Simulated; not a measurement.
# The valence band of Ce as photoemission sees it, part 4 of 5

What would valence photoemission of Ce look like, and what sets its shape?

DFT, PBE, plane-wave PAW, default files, scalar-relativistic (the session's first sound run).

So far. Step 2 (Self-consistent run, DOS and bands): At this lattice the functional leaves a pressure of -4.9 GPa, which narrows the bands against the functional's own equilibrium. At the Fermi level the DOS is 4.53 states/eV a cell, and on the broadened curves Ce 4f holds 66 % of the total there. Step 5 (With RPBE): Of the bands kept, 3 cross the Fermi level on this path, both spins counted.

In doubt: a part-filled 4f shell, where there is one, can sit in one of many states, so energies may not be the lowest and differences between runs may mislead; derivatives with an open 4f shell can jump between states, which bears on forces and vibrations.

**7. Another Hubbard U: Ce 2 eV**

This step: DFT, PBE+U, plane-wave PAW, default files, scalar-relativistic.

U isn't known exactly, so another value shows how far the peaks follow it.

input.yaml reads:

```yaml
crystal:
  lattice:
    - [0.0, 2.5806, 2.5806]
    - [2.5806, 0.0, 2.5806]
    - [2.5806, 2.5806, 0.0]
  atoms:
    - { symbol: Ce, position: [0.0, 0.0, 0.0], spin: 1.0 }
magnetization:
  spin_polarized: true
kpoints:
  mp_grid: { grid: [14, 14, 14] }
  band_path:
    path:
      - [[0.0, 0.0, 0.0], [0.5, 0.0, 0.5], [0.625, 0.25, 0.625]]
      - [[0.375, 0.375, 0.75], [0.0, 0.0, 0.0], [0.5, 0.5, 0.5], [0.5, 0.25, 0.75], [0.5, 0.0, 0.5]]
    npoints: 15
scf:
  occupations: { method: fermi_dirac, width: 0.05 }
  n_extra_bands: 8
hamiltonian:
  xc: pbe
  pseudopotentials: { kind: paw }
  hubbard: [{ species: Ce, l: f, u_eff: 2.0 }]
output:
  forces: true
  stress: true
  dos:
    projected: true
    de: 0.05
    e_range: [-28, 12]
    nscf_kmesh: { grid: [24, 24, 24] }
  fatbands: true
```

Started as:

```
> dft run input.yaml --threads 2 --pin off --max-ram 4096MiB --backend cpu --events-out ev --progress --plain --runs-dir out
```

Numbers of over 12 decimals in the logs are rounded to 6 here.

What it wrote:

```text
[...]
Crystal: 1 atoms, lattice volume = 34.371 Å³
Basis set: ecut = 420 eV, 645 PW (Γ), exchange–correlation on 50×50×50 points (8 copies of the dense FFT grid, shifted against one another)
Bands: 18, of which v1, the nominal top of the filled ones, is band 6 counted from 1 (5 counted from 0)
Symmetry: 48 space group operations
[...]
k-points: 104 of 2744
[...]
SCF iter   1: F=—  HF=-6576.313154 eV  |F-HF|=—  |Δ(HF+E_count)|=         —  Δρ=1.01e-1 (↑5.05e-2 ↓1.01e-1)  dr2=3.30e0  dr2_m=3.40e-1  M=0.900 μB ∫|m|=0.900 μB  β_m=0.30  ethr=3.10e-3  ⟨swp⟩=5.4  Hψ=18184  notcnv=0  defer=130
[...]
SCF iter   6: F=—  HF=-6574.946410 eV  |F-HF|=—  |Δ(HF+E_count)|=   1.54e-3  Δρ=8.31e-4 (↑8.31e-4 ↓2.82e-4)  dr2=2.41e-4  dr2_m=6.61e-5  M=1.209 μB ∫|m|=1.209 μB  β_m=0.96  ethr=1.93e-6  ⟨swp⟩=2.0  Hψ=6911  notcnv=0
Bands: 14, of which v1, the nominal top of the filled ones, is band 6 counted from 1 (5 counted from 0)
Symmetry: 8 space group operations
k-points: 376 of 2744
[...]
SCF iter   1: F=—  HF=-6574.954482 eV  |F-HF|=—  |Δ(HF+E_count)|=         —  Δρ=2.15e-2 (↑2.15e-2 ↓1.07e-3)  dr2=3.09e-2  dr2_m=3.97e-2  M=1.206 μB ∫|m|=1.211 μB  ethr=8.33e-6  ⟨swp⟩=7.9  Hψ=68424  notcnv=0  defer=1
[...]
SCF iter  14: F=-6574.961020 eV  HF=-6574.961020 eV  |F-HF|=3.08e-9  |Δ(HF+E_count)|=   8.09e-9  Δρ=3.50e-6 (↑3.50e-6 ↓8.96e-7)  dr2=6.10e-9  dr2_m=5.75e-10  M=1.228 μB ∫|m|=1.240 μB  ethr=6.43e-11  ⟨swp⟩=2.1  Hψ=31507  notcnv=0
SCF 1 converged in 14 iterations: F = -6574.961020 eV  dr2 = 6.10e-9
[...]
SCF converged after 20 iterations (6 of them in the search for the orbital order of the open f shells)
Magnetization: 1.2277 μB (6.6138 up, 5.3862 down)
Absolute magnetization: 1.2313 μB (∫|ρ↑−ρ↓|, with the PAW one-centre terms)
[...]
Per-site moments (μB) at R_I (Å): [(1.111985, 1.505427)]
Free energy (F): -6574.961020 eV
[...]
Internal energy: -6574.947229 eV  (E = F + TS)
E sigma→0 (E₀):  -6574.954125 eV
Entropy (-TS):   -0.013791 eV (-13.791 meV/atom)
Fermi energy:    12.387075 eV
[...]
--- Stress (GPa, compression-positive) ---
        0.864428       0.000162       0.000000
       -0.000162       0.864428       0.000000
        0.000000       0.000000       0.290574
  P = ⅓ Tr σ = 0.6731 GPa (6.731 kbar)
--- Band table (eV; the first three rows and the last of 752) ---
  k-point 0 ↑: bands = [... 2 lower, -4.4874, -4.4872, 8.8073, 11.3559, 13.5247, 13.6431, 13.6431, 13.7250, ... 4 higher]
  k-point 1 ↑: bands = [... 2 lower, -4.4969, -4.4967, 8.9694, 11.3418, 13.4769, 13.5396, 13.6113, 13.6297, ... 4 higher]
  k-point 2 ↑: bands = [... 2 lower, -4.5233, -4.5229, 9.4062, 11.3135, 13.1856, 13.5105, 13.5731, 13.6019, ... 4 higher]
  k-point 375 ↓: bands = [... 2 lower, -4.6016, -4.6016, 10.3030, 10.9755, 14.2062, 14.2195, 14.2195, 14.3840, ... 4 higher]
Occupation matrices written to <dir>
```

Wall time 59 s (2 threads of Arm Neoverse V2, shared host); peak memory 1.3 GiB.

Numbers from this step:

* free energy: -6574.9610 eV
* energy at zero smearing: -6574.9541 eV
* smearing term TS: 0.01379 eV
* Fermi energy: 12.39 eV
* magnetization: 1.228 μB
* absolute magnetization: 1.231 μB
* site moments: 1.112 μB
* symmetry operations: 8
* pressure: 0.6731 GPa
* share of occupied states in no projected shell: 0.0011 of the occupied states in the window
* DOS at the Fermi level: 1.791 states/eV/cell

The electronic bands at the labelled points (eV, zero at the Fermi level; # counts the bands kept):

| point | up #1 | up #2 | up #3 | up #4 | down #1 | down #2 | down #3 | down #4 |
| --- | --- | --- | --- | --- | --- | --- | --- | --- |
| Γ | -3.58 | -1.03 | 1.14 | 1.26 | -3.28 | 1.58 | 1.59 | 1.73 |
| 0.47 of the way | -1.87 | -1.22 | -0.16 | 0.81 | -1.57 | -0.18 | 1.19 | 1.77 |
| X | -2.27 | -1.67 | -0.86 | 1.26 | -2.03 | -1.30 | 1.83 | 1.84 |
| 0.53 of the way | -2.01 | -1.35 | -0.85 | 1.23 | -1.76 | -0.97 | 1.79 | 1.82 |
| U | -1.56 | -0.92 | -0.51 | 1.12 | -1.28 | -0.20 | 1.57 | 1.77 |
| jump to K | -1.53 | -0.90 | -0.51 | 1.10 | -1.35 | -0.28 | 1.55 | 1.69 |
| 0.47 of the way | -1.22 | -1.09 | 0.21 | 0.51 | -0.93 | 0.34 | 0.79 | 1.67 |
| Γ | -3.58 | -1.03 | 1.14 | 1.26 | -3.28 | 1.58 | 1.59 | 1.73 |
| 0.47 of the way | -2.31 | -1.05 | 0.61 | 1.09 | -2.00 | 0.69 | 1.59 | 1.61 |
| L | -2.01 | -0.91 | 0.93 | 1.14 | -1.70 | 1.35 | 1.42 | 1.47 |
| 0.53 of the way | -0.95 | -0.82 | -0.43 | 1.05 | -0.51 | -0.23 | 1.36 | 1.64 |
| W | -1.03 | -0.91 | 0.25 | 0.29 | -0.82 | 0.53 | 0.61 | 1.39 |
| 0.47 of the way | -1.71 | -1.14 | -0.78 | 1.12 | -1.47 | -0.70 | 1.64 | 1.72 |
| X | -2.27 | -1.67 | -0.86 | 1.26 | -2.03 | -1.30 | 1.83 | 1.84 |

Of the projections kept (Ce s, Ce d, Ce f, not projected), the largest for each band there; the rest of the weight can lie on other orbitals:

| point | up #1 | up #2 | up #3 | up #4 | down #1 | down #2 | down #3 | down #4 |
| --- | --- | --- | --- | --- | --- | --- | --- | --- |
| Γ | Ce s 1.00 | Ce f 0.99 | Ce f 1.00 | Ce f 1.00 | Ce s 1.00 | Ce d 1.00 | Ce f 0.98 | Ce f 1.00 |
| X | Ce d 0.94 | Ce d 1.00 | Ce f 1.00 | Ce f 0.99 | Ce d 0.94 | Ce d 1.00 | Ce f 1.00 | Ce f 0.98 |
| U | Ce d 0.92 | Ce f 0.92 | Ce d 0.89 | Ce f 0.81 | Ce d 0.93 | Ce d 0.95 | Ce f 0.66 | Ce f 0.93 |
| K | Ce d 0.93 | Ce f 0.99 | Ce d 0.95 | Ce f 0.76 | Ce d 0.93 | Ce d 0.95 | Ce f 0.67 | Ce f 0.97 |
| Γ | Ce s 1.00 | Ce f 0.99 | Ce f 1.00 | Ce f 1.00 | Ce s 1.00 | Ce d 1.00 | Ce f 0.98 | Ce f 1.00 |
| L | Ce d 0.81 | Ce f 1.00 | Ce f 0.95 | Ce d 1.00 | Ce d 0.81 | Ce d 1.00 | Ce f 0.95 | Ce d 1.00 |

The DOS has structure finer than the step of the table below, so its rows give means over 1 eV, whole bins alone (the curve runs from -19.8 to 1.43 eV). Peaks (eV: height): total -17.7: 4.17, -17.1: 5.41, -0.9: 4.64, 1.3: 10.5; Ce 5d -1.1: 1.60, 0.0: 1.44, 1.2: 1.61; Ce 4f -0.9: 2.99, 1.3: 9.05; Ce 6s -17.6: 0.0752, -1.6: 0.389, 0.8: 0.164; Ce 6p* -1.1: 0.0484, 0.0: 0.0619, 1.3: 0.0994.

* holds the states left over by the projection beside any projected weight of its own. DOS against E, zero at the Fermi level; means over each step; values in states/eV/cell:

| E (eV) | total | Ce 5d | Ce 4f | Ce 6s | Ce 6p* | Ce 5p |
| --- | --- | --- | --- | --- | --- | --- |
| -19 | 0 | 0 | 0 | 0 | 0 | 0 |
| -18 | 1.96 | 0.0486 | 9.6e-4 | 0.0350 | 0 | 1.87 |
| -17 | 3.98 | 0.0481 | 0.00199 | 0.0182 | 0 | 3.92 |
| -16 | 0.0564 | 1.1e-4 | 1.2e-5 | 2.2e-5 | 0 | 0.0563 |
| -15 | 0 | 0 | 0 | 0 | 0 | 0 |
| -14 | 0 | 0 | 0 | 0 | 0 | 0 |
| -13 | 0 | 0 | 0 | 0 | 0 | 0 |
| -12 | 0 | 0 | 0 | 0 | 0 | 0 |
| -11 | 0 | 0 | 0 | 0 | 0 | 0 |
| -10 | 0 | 0 | 0 | 0 | 0 | 0 |
| -9 | 0 | 0 | 0 | 0 | 0 | 0 |
| -8 | 0 | 0 | 0 | 0 | 0 | 0 |
| -7 | 0 | 0 | 0 | 0 | 0 | 0 |
| -6 | 0 | 0 | 0 | 0 | 0 | 0 |
| -5 | 0 | 0 | 0 | 0 | 0 | 0 |
| -4 | 6.3e-4 | 0 | 0 | 6.3e-4 | 3.6e-6 | 0 |
| -3 | 0.0643 | 0.00149 | 2.7e-5 | 0.0611 | 0.00170 | 0 |
| -2 | 0.622 | 0.362 | 0.0163 | 0.231 | 0.0136 | 0 |
| -1 | 2.56 | 1.32 | 0.959 | 0.242 | 0.0382 | 0 |
| 0 | 1.59 | 1.24 | 0.249 | 0.0590 | 0.0501 | 0 |

Maxima picked by a test of local sharpness, so broad peaks and shoulders can be missing; peaks within 0.45 eV of a curve's cut are left out. Valence peaks, by row:

| photon energy (eV) | binding energy (eV) | height (% of the maximum within 13 eV) | main shell | its share (%) |
| --- | --- | --- | --- | --- |
| 21.2 | 1.05 | 100 | Ce 5d | 92.52 |
| 21.2 | 0.25 | 76.9 | Ce 5d | 98.39 |
| 40.8 | 17.2 | 105.2 | Ce 5p | 98.74 |
| 40.8 | 0.95 | 100 | Ce 4f | 59.26 |
| 1487 | 17.2 | 196.3 | Ce 5p | 99.3 |
| 1487 | 0.95 | 100 | Ce 4f | 60.04 |
| 2150 | 17.2 | 324.5 | Ce 5p | 99.44 |
| 2150 | 0.95 | 100 | Ce 5d | 48.3 |
| 5415 | 17.2 | 953.8 | Ce 5p | 99.68 |
| 5415 | 1 | 100 | Ce 5d | 64.52 |
| 5415 | 0.3 | 60.83 | Ce 5d | 87.1 |

Spectra as before, but with a recipe of its own (widths, and in some runs the light), which changes peak heights and what is resolved: Gaussian 0.3 eV, Lorentzian 0.1 eV plus 0.05 times the binding energy, linear light, analyser at 30°, Fermi edge at 300 K; some photon energies differ too.

Side by side:

| quantity | this run | base run | difference |
| --- | --- | --- | --- |
| DOS at the Fermi level (states/eV/cell) | 1.7907 | 4.5272 | -2.74 |

**8. Other settings**

This step: DFT, PBE, plane-wave PAW, default files, with spin-orbit coupling; changed: scf.mixing.preconditioner = "ldos", hamiltonian.pseudopotentials = {"kind": "paw_fr"}, magnetization = {"noncollinear": true, "spin_orbit": true}.

Other settings are tried.

input.yaml reads:

```yaml
crystal:
  lattice:
    - [0.0, 2.5806, 2.5806]
    - [2.5806, 0.0, 2.5806]
    - [2.5806, 2.5806, 0.0]
  atoms:
    - { symbol: Ce, position: [0.0, 0.0, 0.0], spin: 1.0, spin_axis: [0, 0, 1] }
magnetization:
  noncollinear: true
  spin_orbit: true
kpoints:
  mp_grid: { grid: [14, 14, 14] }
scf:
  occupations: { method: fermi_dirac, width: 0.05 }
  n_extra_bands: 8
  mixing: { preconditioner: ldos }
hamiltonian:
  xc: pbe
  pseudopotentials: { kind: paw_fr }
output:
  forces: true
  stress: true
  dos:
    projected: true
    de: 0.05
    e_range: [-28, 12]
    nscf_kmesh: { grid: [24, 24, 24] }
```

What it wrote:

```text
Warning: output.stress: scf.convergence.dr2_threshold = 1e-7 eV (the SCF's general default) is looser than the 1e-10 eV advised for a printed stress (1e-10 eV for each atom of the cell: 1). What an SCF threshold leaves in a stress goes as its square root, and in the free energy as the threshold itself, and one threshold admits the most on a small cell: [figures from the program's tests cut] Set scf.convergence.dr2_threshold to 1e-10 eV or tighter. The threshold is an SCF's pass mark: one that does not reach it within its budget of iterations ends unconverged, or closes short of it on a stop that the run arms, and scf.convergence.dr2_threshold's page says what that costs each kind of run
Ce: projections on atomic orbitals take those of the free atom [Kr 4d10] 4f1 5s2 5p6 5d1 6s2, of charge +0.00 (hamiltonian.pseudopotentials.projection_atoms); the dataset's partial waves leave at most 7.5e-7 of an orbital's norm unspanned inside its sphere
scf.n_extra_bands = 8 over 12 filled bands (N_el = 12.0): the run solves 20 bands
Engine: dft, aarch64-unknown-linux-gnu
Pseudopotentials: kind: paw_fr
Pseudopotential: Ce, paw_fr, valence charge 12, recommended cutoff 420 eV (normal), Ce.paw#standard-fr
Functional definition: PBE
  parameter kappa = 0.804
  parameter beta = 0.066725
  exchange = pbe_x(kappa = kappa, mu = beta*pi^2/3)
  correlation = pbe_c(beta = beta)
Crystal: 1 atoms, lattice volume = 34.371 Å³
Basis set: ecut = 420 eV, 645 PW (Γ), exchange–correlation on 50×50×50 points (8 copies of the dense FFT grid, shifted against one another)
Bands: 20, of which v1, the nominal top of the filled ones, is band 12 counted from 1 (11 counted from 0)
Symmetry: 8 space group operations + 8 with time reversal
Magnetic group: BNS 139.537 (UNI 1197), of the structure as read, at distance tolerance 3.3e-5 Å
k-points: 244 of 2744 (time reversal used)
Projection manifold: j_resolved (fully-relativistic pseudo-atomic orbitals)
Non-local potential: Ce, projectors of the file, l = 0: 3, l = 1: 4, l = 2: 4, l = 3: 6
PAW form: soft (Blöchl's): semilocal exchange-correlation on the pseudo side does not see the compensation charge
PAW one-centre angular grid: Ce, 590 points (default); XC on 64 Gauss nodes
Initial density: superposition of atomic densities (chi_scale 0.1, normalization cell)
Starting moments: Σ|m| = 1 μB on 1 of 1 site
Initial wavefunctions: pseudopotential atomic-orbital guess
Functional: x = pbe(κ = 0.804, μ = 0.219515), c = pbe(β = 0.066725)
spin=Noncollinear: LDOS preconditioning applied to the charge; magnetization (m_x, m_y, m_z) channels mix plain (no charge-response kernel on spin).
SCF iter   1: F=—  HF=-6584.901585 eV  |F-HF|=—  |Δ(HF+E_count)|=         —  Δρ=2.26e-1  dr2=1.14e1  dr2_m=1.73e-1  ethr=3.10e-3  |M|=2.62e-1 ∫|m|=2.64e-1 μB  |m|>n=0.0e0 m-floor=0.0e0 τ_xc=0.0e0 mc-row=0.0e0  β_m=0.30  ⟨swp⟩=5.0  Hψ=30075  notcnv=0  defer=35
[...]
SCF iter  10: F=—  HF=-6581.324597 eV  |F-HF|=—  |Δ(HF+E_count)|=   3.35e-3  Δρ=6.35e-3  dr2=4.97e-3  dr2_m=3.18e-3  ethr=2.89e-4  |M|=3.57e-1 ∫|m|=3.57e-1 μB  |m|>n=0.0e0 m-floor=0.0e0 τ_xc=7.3e-4 mc-row=0.0e0  β_m=0.30  ⟨swp⟩=4.4  Hψ=8150  notcnv=0  defer=165
[...]
spin-set hold released at iteration 10 (site moments contracting): the magnetisation degrees of freedom join the quasi-Newton model from the next iteration; the mixer history was flushed
[...]
SCF iter  19: F=-6581.331028 eV  HF=-6581.332874 eV  |F-HF|=1.85e-3  |Δ(HF+E_count)|=   1.39e-4  Δρ=2.55e-3  dr2=2.06e-3  dr2_m=1.25e-4  ethr=5.69e-9  |M|=7.72e-1 ∫|m|=7.73e-1 μB  |m|>n=0.0e0 m-floor=0.0e0 τ_xc=2.0e-3 mc-row=0.0e0  β_m=0.99  ⟨swp⟩=13.0  Hψ=35024  notcnv=0  defer=44  recentre
SCF iter  20: F=-6581.333012 eV  HF=-6581.333013 eV  |F-HF|=1.55e-6  |Δ(HF+E_count)|=   1.39e-4  Δρ=9.17e-4  dr2=1.64e-5  dr2_m=6.64e-5  ethr=5.69e-9  |M|=6.22e-1 ∫|m|=6.23e-1 μB  |m|>n=0.0e0 m-floor=0.0e0 τ_xc=1.1e-3 mc-row=0.0e0  β_m=0.90  ⟨swp⟩=12.4  Hψ=34138  notcnv=0  defer=18
SCF iter  21: F=-6581.333094 eV  HF=-6581.333095 eV  |F-HF|=1.91e-6  |Δ(HF+E_count)|=   8.20e-5  Δρ=2.25e-4  dr2=3.06e-6  dr2_m=4.21e-6  ethr=5.69e-9  |M|=6.67e-1 ∫|m|=6.68e-1 μB  |m|>n=0.0e0 m-floor=0.0e0 τ_xc=1.3e-3 mc-row=0.0e0  β_m=0.79  ⟨swp⟩=9.0  Hψ=23639  notcnv=0  defer=3
SCF iter  22: F=-6581.333102 eV  HF=-6581.333101 eV  |F-HF|=8.69e-7  |Δ(HF+E_count)|=   5.69e-6  Δρ=1.12e-4  dr2=2.37e-7  dr2_m=1.31e-6  ethr=5.69e-9  |M|=6.90e-1 ∫|m|=6.91e-1 μB  |m|>n=0.0e0 m-floor=0.0e0 τ_xc=1.4e-3 mc-row=0.0e0  β_m=0.90  ⟨swp⟩=7.4  Hψ=20293  notcnv=0  defer=1
SCF iter  23: F=-6581.333104 eV  HF=-6581.333104 eV  |F-HF|=3.60e-7  |Δ(HF+E_count)|=   2.74e-6  Δρ=3.16e-5  dr2=3.02e-8  dr2_m=1.78e-7  ethr=8.33e-10  |M|=6.86e-1 ∫|m|=6.87e-1 μB  |m|>n=0.0e0 m-floor=0.0e0 τ_xc=1.4e-3 mc-row=0.0e0  β_m=0.95  ⟨swp⟩=13.1  Hψ=51832  notcnv=0
SCF iter  24: F=-6581.333105 eV  HF=-6581.333105 eV  |F-HF|=8.51e-8  |Δ(HF+E_count)|=   1.27e-6  Δρ=2.77e-5  dr2=1.99e-9  dr2_m=7.24e-8  ethr=2.51e-10  |M|=6.89e-1 ∫|m|=6.90e-1 μB  |m|>n=0.0e0 m-floor=0.0e0 τ_xc=1.3e-3 mc-row=0.0e0  β_m=0.97  ⟨swp⟩=7.3  Hψ=25578  notcnv=0
SCF iter  25: F=-6581.333106 eV  HF=-6581.333106 eV  |F-HF|=1.42e-9  |Δ(HF+E_count)|=   3.92e-7  Δρ=8.66e-6  dr2=1.67e-8  dr2_m=6.82e-9  ethr=1.66e-11  |M|=6.86e-1 ∫|m|=6.87e-1 μB  |m|>n=0.0e0 m-floor=0.0e0 τ_xc=1.3e-3 mc-row=0.0e0  β_m=0.99  ⟨swp⟩=7.1  Hψ=24165  notcnv=0
SCF iter  26: F=-6581.333106 eV  HF=-6581.333106 eV  |F-HF|=3.06e-10  |Δ(HF+E_count)|=   5.51e-8  Δρ=8.08e-6  dr2=3.90e-9  dr2_m=5.28e-9  ethr=1.66e-11  |M|=6.87e-1 ∫|m|=6.88e-1 μB  |m|>n=0.0e0 m-floor=0.0e0 τ_xc=1.3e-3 mc-row=0.0e0  β_m=0.99  ⟨swp⟩=5.6  Hψ=20240  notcnv=0
SCF iter  27: F=-6581.333106 eV  HF=-6581.333106 eV  |F-HF|=2.65e-9  |Δ(HF+E_count)|=   1.40e-8  Δρ=3.66e-6  dr2=3.89e-9  dr2_m=1.08e-9  ethr=1.66e-11  |M|=6.86e-1 ∫|m|=6.87e-1 μB  |m|>n=0.0e0 m-floor=0.0e0 τ_xc=1.3e-3 mc-row=0.0e0  β_m=1.00  ⟨swp⟩=5.2  Hψ=19778  notcnv=0
SCF iter  28: F=-6581.333106 eV  HF=-6581.333106 eV  |F-HF|=1.09e-10  |Δ(HF+E_count)|=   3.58e-9  Δρ=1.67e-6  dr2=1.51e-10  dr2_m=2.27e-10  ethr=1.66e-11  |M|=6.87e-1 ∫|m|=6.88e-1 μB  |m|>n=0.0e0 m-floor=0.0e0 τ_xc=1.3e-3 mc-row=0.0e0  ⟨swp⟩=4.0  Hψ=15140  notcnv=0
at 2 of the mixer's solves, the last at iteration 16, it left a direction of its history that read negative out of its fit and stepped the other way along it
SCF 1 converged in 28 iterations: F = -6581.333106 eV  dr2 = 1.51e-10
[...]
NSCF: frozen V_eff on 1063 k-points
```

Elapsed: 2.4 min, on 2 threads; peak memory 0.86 GiB.

The run was cut off at the time limit after its SCF cycle had converged; no result of it is taken.

(Part 4 of 5 ends here.)

[Logs are printed without paths, hosts, clocks, repeated set-up lines and the standing remarks that a program may print on its own settings, such as how far it seeks lower states.]

[Hosts, paths, dates, database ids (printed as entryN), source tags and the programs' standing remarks are cut or masked in the printed files.]

[Maps of the electrostatic potential energy from the program leave out the sawtooth potential of an applied field or a dipole correction, so their vacuum need not be flat; work functions include it.]

[Peak lists hold at most the 14 tallest peaks of each spectrum; further lines can be left out.]
